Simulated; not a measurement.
# LiF (Fm-3m): Al_Li, q = +2

Aim: the structure, spin and electronic states of Al_Li in LiF (Fm-3m) with charge +2. The model is a cell of 54 host atoms with 1 Li taken out and 1 Al put in.

Program: an electronic-structure code. Level of theory: plane-wave PAW DFT, PBEsol; relaxation and single points of a defect supercell at fixed charge in a uniform background. Results are calculated unless marked as measured.

## (1) Set-up

The cell holds 54 atoms: 26 Li, 27 F and 1 Al. Its edges and angles: a = 8.499 Å, b = 8.499 Å, c = 8.499 Å, α = 60.0°, β = 60.0°, γ = 60.0°. It derives from LiF (space group Fm-3m). Nearest the centre at fractional (0.667, 0.667, 0.333): Al51 at 0.00 Å, F28 at 2.00 Å, F34 at 2.00 Å, F32 at 2.00 Å, F44 at 2.00 Å, F46 at 2.00 Å, F50 at 2.00 Å, Li13 at 2.83 Å. The cell carries charge +2.

Known beforehand: the electronic dielectric constant, 2.09, and the static one, 9.46, from a response run on this crystal (DFPT, PBEsol) at that run's own cell.

The cell's shortest repeat is 8.5 Å.

## (2) Relaxation, PBEsol

Each atom starts 0.05 Å or so off its site in a random direction: a symmetric start keeps its symmetry, and would miss off-centre moves and Jahn–Teller distortions. Forces are taken at one point at (¼, ¼, ¼). The cell holds 2 electrons fewer than the neutral one, with a uniform background that keeps it neutral on the whole.

File qp2.relax/input.yaml:

```yaml
crystal:
  lattice:
    - [0.0, 6.00988155, 6.00988155]
    - [6.00988155, 0.0, 6.00988155]
    - [6.00988155, 6.00988155, 0.0]
  atoms:
    - { symbol: Li, position: [0.0, 0.0, 0.0] }
    - { symbol: F, position: [0.16666667, 0.16666667, 0.16666667] }
    - { symbol: Li, position: [0.0, 0.0, 0.33333333] }
    - { symbol: F, position: [0.16666667, 0.16666667, 0.5] }
    - { symbol: Li, position: [0.0, 0.0, 0.66666667] }
    - { symbol: F, position: [0.16666667, 0.16666667, 0.83333333] }
    - { symbol: Li, position: [0.0, 0.33333333, 0.0] }
    - { symbol: F, position: [0.16666667, 0.5, 0.16666667] }
    - { symbol: Li, position: [0.0, 0.33333333, 0.33333333] }
    - { symbol: F, position: [0.16666667, 0.5, 0.5] }
    - { symbol: Li, position: [0.0, 0.33333333, 0.66666667] }
    - { symbol: F, position: [0.16666667, 0.5, 0.83333333] }
    - { symbol: Li, position: [0.0, 0.66666667, 0.0] }
    - { symbol: F, position: [0.16666667, 0.83333333, 0.16666667] }
    - { symbol: Li, position: [0.0, 0.66666667, 0.33333333] }
    - { symbol: F, position: [0.16666667, 0.83333333, 0.5] }
    - { symbol: Li, position: [0.0, 0.66666667, 0.66666667] }
    - { symbol: F, position: [0.16666667, 0.83333333, 0.83333333] }
    - { symbol: Li, position: [0.33333333, 0.0, 0.0] }
    - { symbol: F, position: [0.5, 0.16666667, 0.16666667] }
    - { symbol: Li, position: [0.33333333, 0.0, 0.33333333] }
    - { symbol: F, position: [0.5, 0.16666667, 0.5] }
    - { symbol: Li, position: [0.33333333, 0.0, 0.66666667] }
    - { symbol: F, position: [0.5, 0.16666667, 0.83333333] }
    - { symbol: Li, position: [0.33333333, 0.33333333, 0.0] }
    - { symbol: F, position: [0.5, 0.5, 0.16666667] }
    - { symbol: Li, position: [0.33333333, 0.33333333, 0.33333333] }
    - { symbol: F, position: [0.5, 0.5, 0.5] }
    - { symbol: Li, position: [0.33333333, 0.33333333, 0.66666667] }
    - { symbol: F, position: [0.5, 0.5, 0.83333333] }
    - { symbol: Li, position: [0.33333333, 0.66666667, 0.0] }
    - { symbol: F, position: [0.5, 0.83333333, 0.16666667] }
    - { symbol: Li, position: [0.33333333, 0.66666667, 0.33333333] }
    - { symbol: F, position: [0.5, 0.83333333, 0.5] }
    - { symbol: Li, position: [0.33333333, 0.66666667, 0.66666667] }
    - { symbol: F, position: [0.5, 0.83333333, 0.83333333] }
    - { symbol: Li, position: [0.66666667, 0.0, 0.0] }
    - { symbol: F, position: [0.83333333, 0.16666667, 0.16666667] }
    - { symbol: Li, position: [0.66666667, 0.0, 0.33333333] }
    - { symbol: F, position: [0.83333333, 0.16666667, 0.5] }
    - { symbol: Li, position: [0.66666667, 0.0, 0.66666667] }
    - { symbol: F, position: [0.83333333, 0.16666667, 0.83333333] }
    - { symbol: Li, position: [0.66666667, 0.33333333, 0.0] }
    - { symbol: F, position: [0.83333333, 0.5, 0.16666667] }
    - { symbol: Li, position: [0.66666667, 0.33333333, 0.33333333] }
    - { symbol: F, position: [0.83333333, 0.5, 0.5] }
    - { symbol: Li, position: [0.66666667, 0.33333333, 0.66666667] }
    - { symbol: F, position: [0.83333333, 0.5, 0.83333333] }
    - { symbol: Li, position: [0.66666667, 0.66666667, 0.0] }
    - { symbol: F, position: [0.83333333, 0.83333333, 0.16666667] }
    - { symbol: Al, position: [0.66666667, 0.66666667, 0.33333333] }
    - { symbol: F, position: [0.83333333, 0.83333333, 0.5] }
    - { symbol: Li, position: [0.66666667, 0.66666667, 0.66666667] }
    - { symbol: F, position: [0.83333333, 0.83333333, 0.83333333] }
  host:
    repeats: [3, 3, 3]
    atoms:
      - { symbol: Li, position: [0.0, 0.0, 0.0] }
      - { symbol: F, position: [0.5, 0.5, 0.5] }
total_charge: 2
basis:
  ecutwfc: 420
  xc_grid: 2
hamiltonian:
  xc: pbesol
  pseudopotentials: { kind: paw, paw: { folder: soft_1 }, xc_functional: pbe }
kpoints:
  mp_grid: { grid: [1, 1, 1], shift: [0.25, 0.25, 0.25] }
scf:
  occupations: { method: fixed }
  max_iter: 60
output:
  forces: true
  charged_corrections:
    epsilon: 2.09
    static_epsilon: 9.46
    defect_position: [0.666667, 0.666667, 0.333333]
relax:
  f_tol: 0.02
  max_steps: 80
  random_displacement: { amplitude: 0.05, seed: 8210 }
checkpoint:
  write: "../qp2.relax.run"
  compress: false
  write_wavefunctions: true
  write_every: 100000
```

Command:

```console
$ dft run input.yaml --threads 4 --pin off --max-ram 7536MiB --backend cpu --events-out ev --progress --plain --runs-dir out
```

Numbers of over 12 decimals in the logs are rounded to 6 here.

Output:

```text
[... repeated set-up lines and file paths are left out, and long positions are rounded to six places ...]
Engine: dft, aarch64-unknown-linux-gnu
Pseudopotentials: kind: paw
Pseudopotential: Li, paw, valence charge 3, recommended cutoff 420 eV (normal), soft_1/Li.paw
Pseudopotential: F, paw, valence charge 7, recommended cutoff 420 eV (normal), soft_1/F.paw
Pseudopotential: Al, paw, valence charge 3, recommended cutoff 420 eV (normal), soft_1/Al.paw
Functional definition: PBEsol
  exchange = pbesol_x
  correlation = pbesol_c
Crystal: 54 atoms, lattice volume = 434.138 Å³
Basis set: ecut = 420 eV, 8441 PW (Γ), exchange–correlation on 120×120×120 points (8 copies of the dense FFT grid, shifted against one another)
Bands: 188, of which v1, the nominal top of the filled ones, is band 134 counted from 1 (133 counted from 0)
Symmetry: 1 space group operations
k-points: 1
Non-local potential: Li, projectors of the file, l = 0: 3, l = 1: 2, l = 2: 1
Non-local potential: F, projectors of the file, l = 0: 2, l = 1: 2, l = 2: 1
Non-local potential: Al, projectors of the file, l = 0: 2, l = 1: 2, l = 2: 1
PAW form: soft (Blöchl's): semilocal exchange-correlation on the pseudo side does not see the compensation charge
PAW frozen core: F, regenerated for the run's functional, and the local potential with it (the file was generated under x = pbe(κ = 0.804, μ = 0.219515), c = pbe(β = 0.066725))
PAW frozen core: Al, regenerated for the run's functional, and the local potential with it (the file was generated under x = pbe(κ = 0.804, μ = 0.219515), c = pbe(β = 0.066725))
PAW one-centre angular grid: Li, 110 points (default); XC on 64 Gauss nodes
PAW one-centre angular grid: F, 110 points (default); XC on 64 Gauss nodes
PAW one-centre angular grid: Al, 110 points (default); XC on 64 Gauss nodes
Initial density: superposition of atomic densities (chi_scale 0.1, normalization cell, long waves kept (reshape's long-wave potential 0.08 eV rms))
Initial wavefunctions: pseudopotential atomic-orbital guess
Functional: x = pbesol(κ = 0.804, μ = 0.123457), c = pbesol(β = 0.046)
SCF iter   1: F=—  HF=-27507.093992 eV  |F-HF|=—  |Δ(HF+E_count)|=         —  Δρ=6.27e-2  dr2=1.46e1  ethr=3.10e-3  ⟨swp⟩=5.0  Hψ=572  notcnv=0  defer=45
preconditioner: auto → Resta (q_TF=auto, 2.518 Å⁻¹)  ε∞=2.7  [insulator: Δε(μ)=7.969 eV  Ē_g=19.837 eV  n_scr=112 (ndim 8)  ℏωp=26.2 eV  f_vac=0.000  ε∞_Penn≈2.7]
SCF iter   2: F=—  HF=-27507.201445 eV  |F-HF|=—  |Δ(HF+E_count)|=   1.07e-1  Δρ=3.59e-2  dr2=4.95e0  ethr=3.10e-3  ⟨swp⟩=2.0  Hψ=278  notcnv=0  defer=49
SCF iter   3: F=—  HF=-27507.141674 eV  |F-HF|=—  |Δ(HF+E_count)|=   5.98e-2  Δρ=1.55e-2  dr2=6.49e-1  ethr=1.85e-3  ⟨swp⟩=3.0  Hψ=310  notcnv=0  defer=50
SCF iter   4: F=—  HF=-27506.958900 eV  |F-HF|=—  |Δ(HF+E_count)|=   1.83e-1  Δρ=2.93e-3  dr2=3.00e-2  ethr=2.42e-4  ⟨swp⟩=2.0  Hψ=307  notcnv=0  defer=51
SCF iter   5: F=—  HF=-27506.966411 eV  |F-HF|=—  |Δ(HF+E_count)|=   7.51e-3  Δρ=8.64e-4  dr2=2.00e-3  ethr=1.12e-5  ⟨swp⟩=3.0  Hψ=222  notcnv=0  defer=52
SCF iter   6: F=—  HF=-27506.966811 eV  |F-HF|=—  |Δ(HF+E_count)|=   4.00e-4  Δρ=4.96e-4  dr2=6.16e-4  ethr=7.46e-7  ⟨swp⟩=2.0  Hψ=248  notcnv=0  defer=52
SCF iter   7: F=—  HF=-27506.966668 eV  |F-HF|=—  |Δ(HF+E_count)|=   1.43e-4  Δρ=8.29e-5  dr2=1.75e-5  ethr=2.30e-7  ⟨swp⟩=2.0  Hψ=244  notcnv=0  defer=52
SCF iter   8: F=-27506.966679 eV  HF=-27506.966679 eV  |F-HF|=5.33e-7  |Δ(HF+E_count)|=   1.12e-5  Δρ=2.53e-5  dr2=1.56e-6  ethr=3.73e-9  ⟨swp⟩=3.0  Hψ=460  notcnv=0
SCF 1 converged in 8 iterations: F = -27506.966679 eV  dr2 = 1.56e-6
  greatest PAW one-centre occupation: 1.000 electrons in one spin orbital (limit 2), on the Li atom at site 8 (counted from 0), in its partial waves of l = 0
relax step   1: F+E_penalty+E_count = -27506.96667854 eV  Δ(F+E_penalty+E_count) = +0.000e0 eV  max|allowed force component| = 3.094e0 eV/Å  Δτ_max = 0.0000 Å  (8 SCF iters, dr2 threshold 1.00e-5 eV, accepted)
[... the SCF cycles and remarks between the steps are left out from here to the last step ...]
relax step   2: F+E_penalty+E_count = -27508.91116933 eV  Δ(F+E_penalty+E_count) = -1.944e0 eV  max|allowed force component| = 1.968e0 eV/Å  Δτ_max = 0.1004 Å  (5 SCF iters, dr2 threshold 1.00e-4 eV, accepted)
relax step   3: F+E_penalty+E_count = -27509.75927690 eV  Δ(F+E_penalty+E_count) = -8.481e-1 eV  max|allowed force component| = 7.105e-1 eV/Å  Δτ_max = 0.1600 Å  (6 SCF iters, dr2 threshold 1.00e-4 eV, accepted)
relax step   4: F+E_penalty+E_count = -27509.83726978 eV  Δ(F+E_penalty+E_count) = -7.799e-2 eV  max|allowed force component| = 1.221e-1 eV/Å  Δτ_max = 0.0612 Å  (5 SCF iters, dr2 threshold 6.58e-5 eV, accepted)
relax step   5: F+E_penalty+E_count = -27509.84764914 eV  Δ(F+E_penalty+E_count) = -1.038e-2 eV  max|allowed force component| = 2.369e-3 eV/Å  Δτ_max = 0.0154 Å  (5 SCF iters, dr2 threshold 9.32e-7 eV, accepted)
iter 1 solved again at ethr=2.28e-10 eV; its pass at ethr=3.10e-3 eV (dr2=6.11e-7 eV) is discarded
SCF iter   1: F=—  HF=-27509.847731 eV  |F-HF|=—  |Δ(HF+E_count)|=         —  Δρ=1.26e-5  dr2=6.12e-7  ethr=2.28e-10  ⟨swp⟩=1.0  Hψ=438  notcnv=0  defer=45
SCF iter   2: F=—  HF=-27509.847649 eV  |F-HF|=—  |Δ(HF+E_count)|=   8.18e-5  Δρ=6.32e-6  dr2=2.06e-7  ethr=2.28e-10  ⟨swp⟩=2.0  Hψ=277  notcnv=0  defer=45
SCF iter   3: F=-27509.847649 eV  HF=-27509.847649 eV  |F-HF|=1.98e-8  |Δ(HF+E_count)|=   3.63e-8  Δρ=3.65e-6  dr2=5.31e-8  ethr=3.73e-11  ⟨swp⟩=3.0  Hψ=460  notcnv=0
SCF 6 converged in 3 iterations: F = -27509.847649 eV  dr2 = 5.31e-8
relax step   6: F+E_penalty+E_count = -27509.84764928 eV  Δ(F+E_penalty+E_count) = -1.433e-7 eV  max|allowed force component| = 2.300e-3 eV/Å  Δτ_max = 0.0000 Å  (3 SCF iters, accepted)
NSCF: frozen V_eff on 1 k-points
the band table was solved once a step of the walk had ended and its energy, with any forces and stress, was formed, with the checks that follow a solve (910 applications of the Hamiltonian). They found nothing against the state; [...]
SCF converged after 3 iterations
Free energy (F): -27509.847649 eV
Harris-Foulkes:  -27509.847649 eV  (|F-HF|=1.98e-8)
Internal energy: -27509.847649 eV  (E = F + TS)
E sigma→0 (E₀):  -27509.847649 eV
Fermi energy:    1.260488 eV
--- Per-component energies (eV) ---
  E_band       = -3032.890001
  E_kinetic    = 5816.777725
  E_local      = -17461.582635  (includes V_loc(G=0)·N_el)
  E_nonlocal   = 1864.791890
  E_hartree    = 6069.608317
  E_xc         = -2332.142104
  E_vxc        = -2993.598408  (∫ρ·V_xc dr)
  E_paw        = -6397.127689  (= ΣΔE_a)
  E_vpaw       = -2398.527939  (= ΣTr[D̂ρ^β])
  E_aug_tail   = 0.026008  (compensation charges beyond the density's cutoff)
  E_ewald      = -15071.364254
  E_core_change = 1.165091  (= ΣΔE_core)
  E_smearing   = -0.000000  (= −TS)
  E_closure    = -0.000000  (closes the sum)
  E_deformation_potential = 31.958477  (in the stress; not in F)
  Σ components = -27509.847649   (vs F -27509.847649, Δ=0.00e0)
--- Forces (eV/Å), atoms counted from 1 ---
  atom   1  Li     0.00028911     0.00016660    -0.00101123
  atom   2  F      0.00044398    -0.00022051    -0.00014473
  [... 25 atoms left out ...]
  atom  28  F      0.00022904    -0.00005318    -0.00188074
  [... 3 atoms left out ...]
  atom  32  F      0.00034320    -0.00230003     0.00063522
  [... 1 atom left out ...]
  atom  34  F      0.00210252    -0.00055633     0.00042542
  atom  35  Li     0.00077320     0.00097832    -0.00221633
  [... 8 atoms left out ...]
  atom  44  F     -0.00138498     0.00004656    -0.00053647
  [... 1 atom left out ...]
  atom  46  F      0.00046655     0.00210360     0.00011498
  atom  47  Li     0.00000745     0.00063977    -0.00130442
  [... 2 atoms left out ...]
  atom  50  F      0.00006912    -0.00068798     0.00226594
  atom  51  Al    -0.00090253     0.00009562    -0.00013757
  [... 1 atom left out ...]
  atom  53  Li    -0.00001665     0.00186214    -0.00015847
  [... 1 atom left out ...]
  max |Σ_I F_I| component: 1.26e-5 eV/Å
--- Charged-cell corrections in eV (Makov–Payne, q = +2.000 e, ε = 9.460) ---
  F (periodic)     = -27509.847649  (uncorrected; the corrections below are reported, never added to it)
  E_corr1          = +1.161237  (monopole, q²α_M/2εL)
  F Makov-Payne    = -27508.686412  (F + E_corr1; no measured alignment; for a localised charge, not one spread in a band: unchecked)
  no potential alignment in this run, which stands beside a crystal: run the host's input off dft write-host-input, and read the two finished runs by dft place-levels (neither reads a slab, a wire or a sheet, whose cell leaves a vacuum)
--- Band table (eV) ---
  k-point 0: bands = ["-38.8411", "-38.8215", "-38.8153", "-38.8153", [... 180 left out ...] "18.4063", "18.5904", "18.5906", "18.7095"]
--- Relaxed structure (6 steps of the walk, 6 accepted, 0 SCFs on fresh bases) ---
  F+E_penalty+E_count = -27509.84764928 eV   max|allowed force component| = 2.300e-3 eV/Å
  atoms:
    - { symbol: Li, position: [0.005392, 0.007186, -0.006982] }
    - { symbol: F, position: [0.166304, 0.168080, 0.164044] }
    [... 25 atoms left out ...]
    - { symbol: F, position: [0.515019, 0.516762, 0.483474] }
    [... 3 atoms left out ...]
    - { symbol: F, position: [0.514999, 0.819347, 0.180906] }
    [... 1 atom left out ...]
    - { symbol: F, position: [0.514985, 0.819313, 0.483473] }
    - { symbol: Li, position: [0.319152, 0.668156, 0.679229] }
    [... 8 atoms left out ...]
    - { symbol: F, position: [0.817616, 0.516782, 0.180866] }
    [... 1 atom left out ...]
    - { symbol: F, position: [0.817587, 0.516725, 0.483441] }
    - { symbol: Li, position: [0.666300, 0.320954, 0.679292] }
    [... 2 atoms left out ...]
    - { symbol: F, position: [0.817574, 0.819330, 0.180878] }
    - { symbol: Al, position: [0.666293, 0.668053, 0.332170] }
    [... 1 atom left out ...]
    - { symbol: Li, position: [0.666297, 0.668197, 0.679305] }
    [... 1 atom left out ...]
```

The job ended after 19 s (4 threads of Arm Neoverse V1, shared host; peak memory 0.8 GiB; 70 s of CPU time).

Relaxation path:

```csv
step,energy less that of the first step (eV),largest force component (eV/Å)
1,0.0000,3.0941
2,-1.9445,1.9682
3,-2.7926,0.7105
4,-2.8706,0.1221
5,-2.8810,0.0024
6,-2.8810,0.0023
```

The atoms that moved most (Å, from the sites as typed, ahead of the random displacement, the mean shift of all atoms taken out):

```csv
atom,dx,dy,dz,length
F32,0.000,0.185,0.000,0.185
F50,0.000,0.000,-0.185,0.185
F34,-0.185,0.000,0.000,0.185
F28,0.000,0.000,0.185,0.185
F44,0.185,0.000,0.000,0.185
F46,0.000,-0.185,0.000,0.185
Li53,0.084,0.083,0.001,0.118
Li33,-0.001,-0.084,-0.083,0.118
```

The largest force component ends at 0.0023 eV/Å, within the tolerance of 0.02 eV/Å. The energy fell by 2.88 eV, counted from the randomly displaced start.

Neighbours of Al51 at the end:

```csv
atom,distance (Å)
F50,1.818
F32,1.818
F34,1.818
F46,1.818
F28,1.818
F44,1.818
Li9,2.950
Li35,2.950
Li47,2.950
Li37,2.950
Li13,2.951
Li21,2.951
Li45,2.951
Li49,2.951
Li15,2.951
Li39,2.951
```

(Part 1 of 2 ends here.)

[Logs are printed without paths, hosts, clocks, repeated set-up lines and the standing remarks that a program may print on its own settings, such as how far it seeks lower states.]

[Hosts, paths, dates, database ids (printed as entryN), source tags and the programs' standing remarks are cut or masked in the printed files.]

[A defect's name tells the site on which it was built; relaxed atoms can leave that site.]

[For some hosts the program warned that the k-mesh of the response run may be too coarse for force constants and the static dielectric constant; such warnings are not shown here.]
